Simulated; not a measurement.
# Charge state −1 of Li_i (4-fold void) in Li5SbO5 (C2/m), part 2 of 2

How does the lattice of Li5SbO5 (C2/m) respond to Li_i (4-fold void) at charge −1, and which states lie at the filling edge? The model is a cell of 88 host atoms with 1 Li put in.

Plane-wave PAW DFT, PBEsol; relaxation and single points of a defect supercell at fixed charge in a uniform background.

So far: Starting point; Geometry, PBEsol.

**2. Geometry, PBEsol (continued)**

Level of this step: plane-wave PAW DFT, PBEsol; relaxation of all atoms of a defect supercell at fixed charge in a uniform background.

Relaxation path (22 of 31):

| step | energy less that of the first step (eV) | largest force component (eV/Å) |
| --- | --- | --- |
| 1 | 0.0000 | 2.2145 |
| 2 | -1.8192 | 0.8684 |
| 4 | -2.4715 | 0.1686 |
| 5 | -2.5877 | 0.2173 |
| 7 | -2.7301 | 0.2703 |
| 8 | -2.8496 | 0.2507 |
| 10 | -2.9440 | 0.1861 |
| 11 | -3.0628 | 0.2926 |
| 12 | -3.1361 | 0.3204 |
| 14 | -3.3192 | 0.2441 |
| 15 | -3.4041 | 0.1779 |
| 17 | -3.5497 | 0.1704 |
| 18 | -3.5787 | 0.1048 |
| 20 | -3.6033 | 0.1259 |
| 21 | -3.6148 | 0.0837 |
| 22 | -3.6204 | 0.1173 |
| 24 | -3.5531 | 0.5917 |
| 25 | -3.6388 | 0.0596 |
| 27 | -3.6427 | 0.0780 |
| 28 | -3.6348 | 0.2610 |
| 30 | -3.6366 | 0.3125 |
| 31 | -3.6438 | 0.0071 |

Relaxation steps 19, 24, 28, 30 were tried and not accepted.

The atoms that moved most (Å, from the sites as typed, ahead of the random displacement, the mean shift of all atoms taken out):

| atom | dx | dy | dz | length |
| --- | --- | --- | --- | --- |
| O74 | -0.351 | 0.396 | 1.305 | 1.409 |
| Li89 | 0.140 | 0.257 | -1.252 | 1.286 |
| O54 | -0.018 | 0.614 | 0.032 | 0.615 |
| O33 | -0.031 | 0.533 | 0.080 | 0.540 |
| Li5 | 0.378 | 0.151 | 0.167 | 0.439 |
| O8 | 0.057 | 0.053 | -0.399 | 0.406 |
| Li24 | 0.129 | 0.330 | -0.124 | 0.375 |
| Li4 | -0.328 | 0.144 | -0.036 | 0.360 |

The largest force component ends at 0.0071 eV/Å, within the tolerance of 0.02 eV/Å. The energy fell by 3.64 eV, counted from the randomly displaced start.

Neighbours of Li89 at the end:

| atom | distance (Å) |
| --- | --- |
| O8 | 1.954 |
| O32 | 2.023 |
| O54 | 2.080 |
| Li5 | 2.167 |
| O55 | 2.175 |
| Li4 | 2.240 |
| O33 | 2.308 |
| Li24 | 2.415 |

**3. Single point**

Defect states can disperse in a cell of this size, so the energy is taken again at a 2×2×2 shifted mesh, on the relaxed structure. This run also reports how far each state near the gap is spread.

The sampling is now a 2×2×2 shifted mesh.

Contents of qm1.point/input.yaml:

```yaml
crystal:
  checkpoint: "../qm1.relax.run"
  host: checkpoint
total_charge: -1
basis:
  ecutwfc: 420
  xc_grid: 2
hamiltonian:
  xc: pbesol
kpoints:
  mp_grid: { grid: [2, 2, 2], shift: [0.5, 0.5, 0.5] }
scf:
  occupations: { method: fermi_dirac, width: 0.01 }
  max_iter: 60
output:
  forces: true
  eigenvalues: true
  charged_corrections:
    epsilon: [3.28, 3.42, 3.24]
    static_epsilon: [[14.06, 0.0, 0.71], [0.0, 11.71, 0.0], [0.71, 0.0, 10.3]]
    defect_position: [0.275317, 0.275317, 0.25163]
  eigenstates: { localisation: true }
  populations: true
  band_densities: [{ bands: [v1, v1] }, { bands: [c1, c1] }]
  write_density: true
  write_potential: true
  volumetric_format: npy
checkpoint:
  read: "../qm1.relax.run"
  write: "../qm1.point.run"
  compress: false
  write_wavefunctions: false
  write_every: 100000
```

The run is started by

```sh
dft run input.yaml --threads 4 --pin off --max-ram 7536MiB --backend cpu --events-out ev --progress --plain --runs-dir out
```

Numbers of over 12 decimals in the logs are rounded to 6 here.

What it wrote:

```text
[...]
crystal.checkpoint: the structure is that of <dir>, a `relax` run, at its step 31: its result, under pbesol at a charge of -1 e; 89 atoms read, 0 with a starting moment; crystal.structure_sha256 for this input is
[...]
Crystal: 89 atoms, lattice volume = 855.080 Å³
Basis set: ecut = 420 eV, 16739 PW (Γ), exchange–correlation on 144×144×160 points (8 copies of the dense FFT grid, shifted against one another)
Bands: 331, of which v1, the nominal top of the filled ones, is band 242 counted from 1 (241 counted from 0)
Symmetry: 1 space group operations
[...]
k-points: 4 of 8 (time reversal used)
[...]
Stability of the state it starts from, as read at its close in the unpolarized treatment: not read negative (Ritz values of 1 − χ₀K, real part plus size of imaginary part, from 1.1 to 1.4, by its mixing steps under no symmetry)
[...]
iter 1 solved again at ethr=1.36e-6 eV; its pass at ethr=3.10e-3 eV (dr2=6.57e-3 eV) is discarded
[...]
SCF iter   8: F=-82078.843674 eV  HF=-82078.843674 eV  |F-HF|=9.43e-9  |Δ(HF+E_count)|=   2.34e-8  Δρ=1.02e-6  dr2=1.18e-8  ethr=2.07e-11  ⟨swp⟩=7.8  Hψ=6324  notcnv=0
SCF 1 converged in 8 iterations: F = -82078.843674 eV  dr2 = 1.18e-8
[...]
SCF converged after 8 iterations
Free energy (F): -82078.843674 eV
[...]
Internal energy: -82078.843674 eV  (E = F + TS)
E sigma→0 (E₀):  -82078.843674 eV
Fermi energy:    7.804014 eV
[...]
--- Forces (eV/Å), atoms counted from 1 ---
  atom   1  Li     0.00901033     0.00028811     0.00734777
  atom   2  Li    -0.00150324     0.00060590     0.00170944
  atom   3  Li    -0.00815521    -0.00042303    -0.00013139
  [... 1 atom left out ...]
  atom   5  Li     0.01741865     0.00498226    -0.00254987
  [... 3 atoms left out ...]
  atom   9  O      0.01050904     0.00659100     0.01705691
  [... 14 atoms left out ...]
  atom  24  Li     0.00436807     0.00659235    -0.00628462
  [... 4 atoms left out ...]
  atom  29  O     -0.02178252    -0.00788409     0.02071197
  [... 2 atoms left out ...]
  atom  32  O     -0.02507791    -0.01557340    -0.01075809
  atom  33  O      0.01201339     0.00391119     0.00439595
  [... 12 atoms left out ...]
  atom  46  Li    -0.00037406     0.00335741    -0.00737138
  [... 7 atoms left out ...]
  atom  54  O     -0.02570952     0.00359107    -0.00857366
  [... 34 atoms left out ...]
  atom  89  Li     0.00544034    -0.00607249     0.00716725
  max |Σ_I F_I| component: 2.37e-5 eV/Å
--- Charged-cell corrections in eV (Makov–Payne, q = -1.000 e, ε = [3.280, 3.420, 3.240] of the electrons, [[14.060, 0.000, 0.710], [0.000, 11.710, 0.000], [0.710, 0.000, 10.300]] with the ions) ---
[...]
F Makov-Payne    = n/a  (the rows are of the electrons' constant alone; dft place-levels tells what screens the charge)
[...]
--- Band table (eV) ---
[...]
[... further k-points left out ...]
--- Löwdin populations: 89 sites ---
  site symbol       q [e]
     0     Li      2.2576
     1     Li      2.2477
     2     Li      2.2619
  [... 1 atom left out ...]
     4     Li      2.2740
  [... 3 atoms left out ...]
     8      O      7.0621
  [... 14 atoms left out ...]
    23     Li      2.2653
  [... 4 atoms left out ...]
    28      O      7.0753
  [... 2 atoms left out ...]
    31      O      7.1575
    32      O      7.0978
  [... 12 atoms left out ...]
    45     Li      2.2632
  [... 7 atoms left out ...]
    53      O      7.0826
  [... 34 atoms left out ...]
    88     Li      2.2632
  spilling = 0.009709 (of n_electrons = 484.000000)
--- Band densities, each state counted as filled ---
  window                                       electrons  max residual (eV)  cut levels
  bands: [v1, v1]                               2.000000             1.5e-9           0
  bands: [c1, c1]                               2.000000             2.5e-4           0
```

The job ended after 5.6 min (4 threads of AMD EPYC 7571, shared host; peak memory 5.1 GiB).

Reading the cycles: dr2 is the Hartree energy of the density residual (eV), the measure of convergence; HF is the Harris–Foulkes estimate of the energy, which meets the free energy F at convergence.

Under PBEsol at a 2×2×2 shifted mesh the largest force component on this structure is 0.08 eV/Å.

States next to the filling edge at the first k-point, on the run's own zero (eigenstates.tsv). The participation number counts the atoms that a state is spread over, of 89; bands count from 0.

| spin | band | energy (eV) | occupation | participation | largest share on | share |
| --- | --- | --- | --- | --- | --- | --- |
| both | 236 | 4.967 | 2.00 | 16.4 | O64 | 0.12 |
| both | 237 | 4.986 | 2.00 | 14.4 | O8 | 0.15 |
| both | 238 | 5.063 | 2.00 | 14.4 | O32 | 0.16 |
| both | 239 | 5.213 | 2.00 | 8.1 | O74 | 0.26 |
| both | 240 | 5.265 | 2.00 | 10.0 | O8 | 0.19 |
| both | 241 | 7.101 | 2.00 | 7.9 | Sb28 | 0.24 |
| both | 242 | 8.632 | 0.00 | 50.3 | Sb17 | 0.05 |
| both | 243 | 8.917 | 0.00 | 29.6 | Sb6 | 0.08 |
| both | 244 | 9.124 | 0.00 | 30.5 | Sb17 | 0.09 |
| both | 245 | 9.573 | 0.00 | 11.5 | Sb50 | 0.22 |
| both | 246 | 9.931 | 0.00 | 21.2 | Sb28 | 0.11 |

Under PBEsol at the first k-point of a 2×2×2 shifted mesh, the highest filled state is spread over 8 of 89 atoms, and the lowest empty one, 1.53 eV above it, is spread over 50 of 89 atoms.

Valence electrons by atom (Löwdin), nearest atoms first, with the excess over far atoms of the same element, which can also hold differences between inequivalent host sites (the log counts sites from 0):

| atom | distance from the centre (Å) | electrons | excess |
| --- | --- | --- | --- |
| Li89 | 1.28 | 2.263 | 0.000 |
| Li3 | 2.02 | 2.262 | -0.001 |
| O54 | 2.19 | 7.083 | 0.024 |
| Li46 | 2.29 | 2.263 | 0.000 |
| Li5 | 2.35 | 2.274 | 0.011 |
| Li24 | 2.38 | 2.265 | 0.002 |
| O32 | 2.47 | 7.158 | 0.099 |
| O33 | 2.62 | 7.098 | 0.039 |

Smooth density of the highest filled band in the bc plane at fractional x = 0.275, through the centre, with atoms of O and Li within 0.45 Å of it.

Ten steps, logarithmic in the rise over the least value, from '_' (0.00 × 1e-3 Å⁻³) to '@' (8.23 × 1e-3 Å⁻³), each cell a mean:
```
------::==##@@##==--....--**####**==..--****##==::......::
------::==**##--::....++##@@@@%%**==..::------::..____..::
====--::::::..__..::++%%@@@@@@##++::__..____________..::--
====--::::::::::--++**%%%%%%##++::......__________..::--==
==----::::::::--==++**####**==....::....________....::----
--::::::::::------========--..__......________......::::::
......::::::::::::--::::..____________________......::....
....................________________________....::::::::..
..____________________________________________..::----::..
________________________________________________..::::::..
__________________________________________::::..__......__
____________::--::______________________::++++::__________
__________..----..__________________..--++++==..__________
____________....__________________..::--==::______________
__________________........______..........________________
__________......::::--------::..____......________________
______....::::::--====++++****++==--::::........__________
____....::::----==++++**##%%%%##**++--::::..............__
__....::::----====++**##%%@@@@%%**++--::..............____
..::::::::::::----==++**##%%##**==--::..............______
==****==::..__....::::::------::......________..________::
##@@%%**--..__....::::......________________________..::==
##%%##++::..____..::::::....____________..............--++
++++==--::==++==--::::..__..::----::..::==++++==::....::==
```
Columns run along b (10.5 Å), rows up along c (11.6 Å). Atoms in or near the plane, at fractional coordinates: O at (0.25, 0.96), Li at (0.35, 0.93), O at (0.25, 0.48), O at (0.75, 0.98), O at (0.74, 0.48), Li at (0.29, 0.14).

Smooth density of the lowest empty band in the bc plane at fractional x = 0.275, through the centre, with atoms of O and Li within 0.45 Å of it.

Values in units of 1e-2 Å⁻³, 13 rows by 16 columns, each cell a mean:
```
0.1 0.1 0.1 1.6 0.7 0.0 0.0 0.0 0.0 0.0 0.0 0.5 0.4 0.0 0.0 0.0
0.2 0.1 0.0 0.1 0.0 0.0 0.0 0.0 0.0 0.0 0.1 0.1 0.1 0.1 0.2 0.2
0.3 0.2 0.2 0.2 0.1 0.1 0.1 0.1 0.1 0.1 0.2 0.2 0.3 0.3 0.4 0.4
0.3 0.3 0.2 0.2 0.1 0.1 0.1 0.1 0.2 0.2 0.2 0.3 0.3 0.2 0.2 0.3
0.2 0.1 0.1 0.1 0.1 0.0 0.0 0.1 0.1 0.1 0.1 0.1 0.1 0.0 0.0 0.1
0.1 0.0 0.0 0.1 0.1 0.0 0.0 0.1 0.0 0.0 0.0 0.1 0.1 0.0 0.0 0.1
0.1 0.1 0.1 1.7 1.0 0.0 0.0 0.0 0.0 0.1 0.1 1.1 0.8 0.0 0.0 0.0
0.1 0.0 0.0 0.1 0.0 0.0 0.0 0.0 0.0 0.0 0.1 0.1 0.0 0.0 0.0 0.1
0.1 0.0 0.1 0.1 0.1 0.1 0.1 0.1 0.0 0.0 0.1 0.1 0.1 0.1 0.2 0.1
0.2 0.2 0.2 0.2 0.2 0.2 0.1 0.1 0.1 0.1 0.1 0.1 0.2 0.2 0.2 0.2
0.3 0.3 0.1 0.1 0.1 0.1 0.0 0.0 0.0 0.1 0.1 0.1 0.1 0.1 0.1 0.1
0.5 0.1 0.0 0.0 0.0 0.0 0.0 0.0 0.1 0.1 0.0 0.0 0.0 0.0 0.0 0.2
0.0 0.0 0.0 0.4 0.4 0.0 0.0 0.0 0.0 0.0 0.0 0.4 0.6 0.0 0.0 0.0
```
Columns run along b (10.5 Å), rows up along c (11.6 Å). Atoms in or near the plane, at fractional coordinates: O at (0.25, 0.96), Li at (0.35, 0.93), O at (0.25, 0.48), O at (0.75, 0.98), O at (0.74, 0.48), Li at (0.29, 0.14).

Valence density in the bc plane at fractional x = 0.275, through the centre, with atoms of O and Li within 0.45 Å of it. It is the smooth field of the valence electrons, not physical close to the nuclei.

Ten steps, logarithmic in the rise over the least value, from '_' (0.0 e/Å³) to '@' (5.9 e/Å³), each cell a mean:
```
......::==##@@@@##==--==--..........--**@@@@@@**------::..
......::==##%%##++--++##==::......::--++##%%**==--++**--..
......::--====--::::--==::..........::------::....--::....
::..............______......::::::..........________......
......__________________....::::::..__________________....
....____________________..........____________________....
....__________________..........__________________....::..
......______________..::--::........______________..----::
::::::....__________..::::::::::::....__________....::::::
------::......::::..........::----::......::::..........::
----::::::--==++==--::....::::--::::::::==++++--::......::
::::..::==**%%@@##==::......::::::::--++%%%%##++::......::
......::++%%@@@@##==::::..........::==##@@@@%%==::::::::..
......::==**##**==::--++--........::==**####++::::++++::..
::::::::::----::....::--......::::::::------::....--::....
::::::........__________....::::::........__________....::
::::..__________________....::::::..________________....::
....__________________......::....__________________......
......____________......::::::....__________________..::..
..::::::......++++--..::--==::......______________::==--::
--++++==--::==####--..::::::::::::::..__________..::--::::
++##**++--::--==--::........::----::........::........::--
++**++--::::--====::......::::----::..::--++++==::....::--
------::--++####**==::......::::::..::==##%%%%**--::..::--
```
Columns run along b (10.5 Å), rows up along c (11.6 Å). Atoms in or near the plane, at fractional coordinates: O at (0.25, 0.96), Li at (0.35, 0.93), O at (0.25, 0.48), O at (0.75, 0.98), O at (0.74, 0.48), Li at (0.29, 0.14).

**4. What came out**

```yaml
charge: −1
total_moment: none, the run has no spin polarisation
energy_gained_in_the_first_finished_relaxation_of_this_state_as_set_up: 3.64 eV, from the start as set up
largest_displacement_from_the_places_given_at_the_start: 1.41 Å
neighbours_of_li89: O 1.95, O 2.02, O 2.08, Li 2.17, O 2.17, Li 2.24 Å
highest_filled_state_at_the_first_k_point: spread over 8 of 89 atoms
lowest_empty_state_at_the_first_k_point: 1.53 eV above it, spread over 50 of 89 atoms
```

**Reading.** At charge −1 the cell relaxes by 3.64 eV from its start (a figure that depends in part on that start) in its first finished relaxation; after the last one (PBEsol) atoms stand up to 1.41 Å from the places given at the start; at the first k-point the highest filled state is spread over 8 of 89 atoms and the lowest empty one lies 1.53 eV above it. The energy fell by 3.644 eV from the randomly displaced start; against the sites as typed, O74 ends farthest off, by 1.41 Å, once the mean shift is taken out. Li89 ends 1.28 Å from where it was put, so the defect's name tells the start alone. Atoms in the farther half of the cell moved by 0.12 Å (median): the host may distort by itself, the coarse k-points may move its atoms, or the cell is too small for the defect's strain, so these moves and energies may not be those of an isolated defect. What this leaves open: the images are only 8.1 Å apart; PBEsol makes the gap too small and tends to spread out bound carriers; spin–orbit coupling, which can matter with heavy atoms, is left out.

[Logs are printed without paths, hosts, clocks, repeated set-up lines and the standing remarks that a program may print on its own settings, such as how far it seeks lower states.]

[Hosts, paths, dates, database ids (printed as entryN), source tags and the programs' standing remarks are cut or masked in the printed files.]

[A defect's name tells the site on which it was built; relaxed atoms can leave that site.]

[For some hosts the program warned that the k-mesh of the response run may be too coarse for force constants and the static dielectric constant; such warnings are not shown here.]
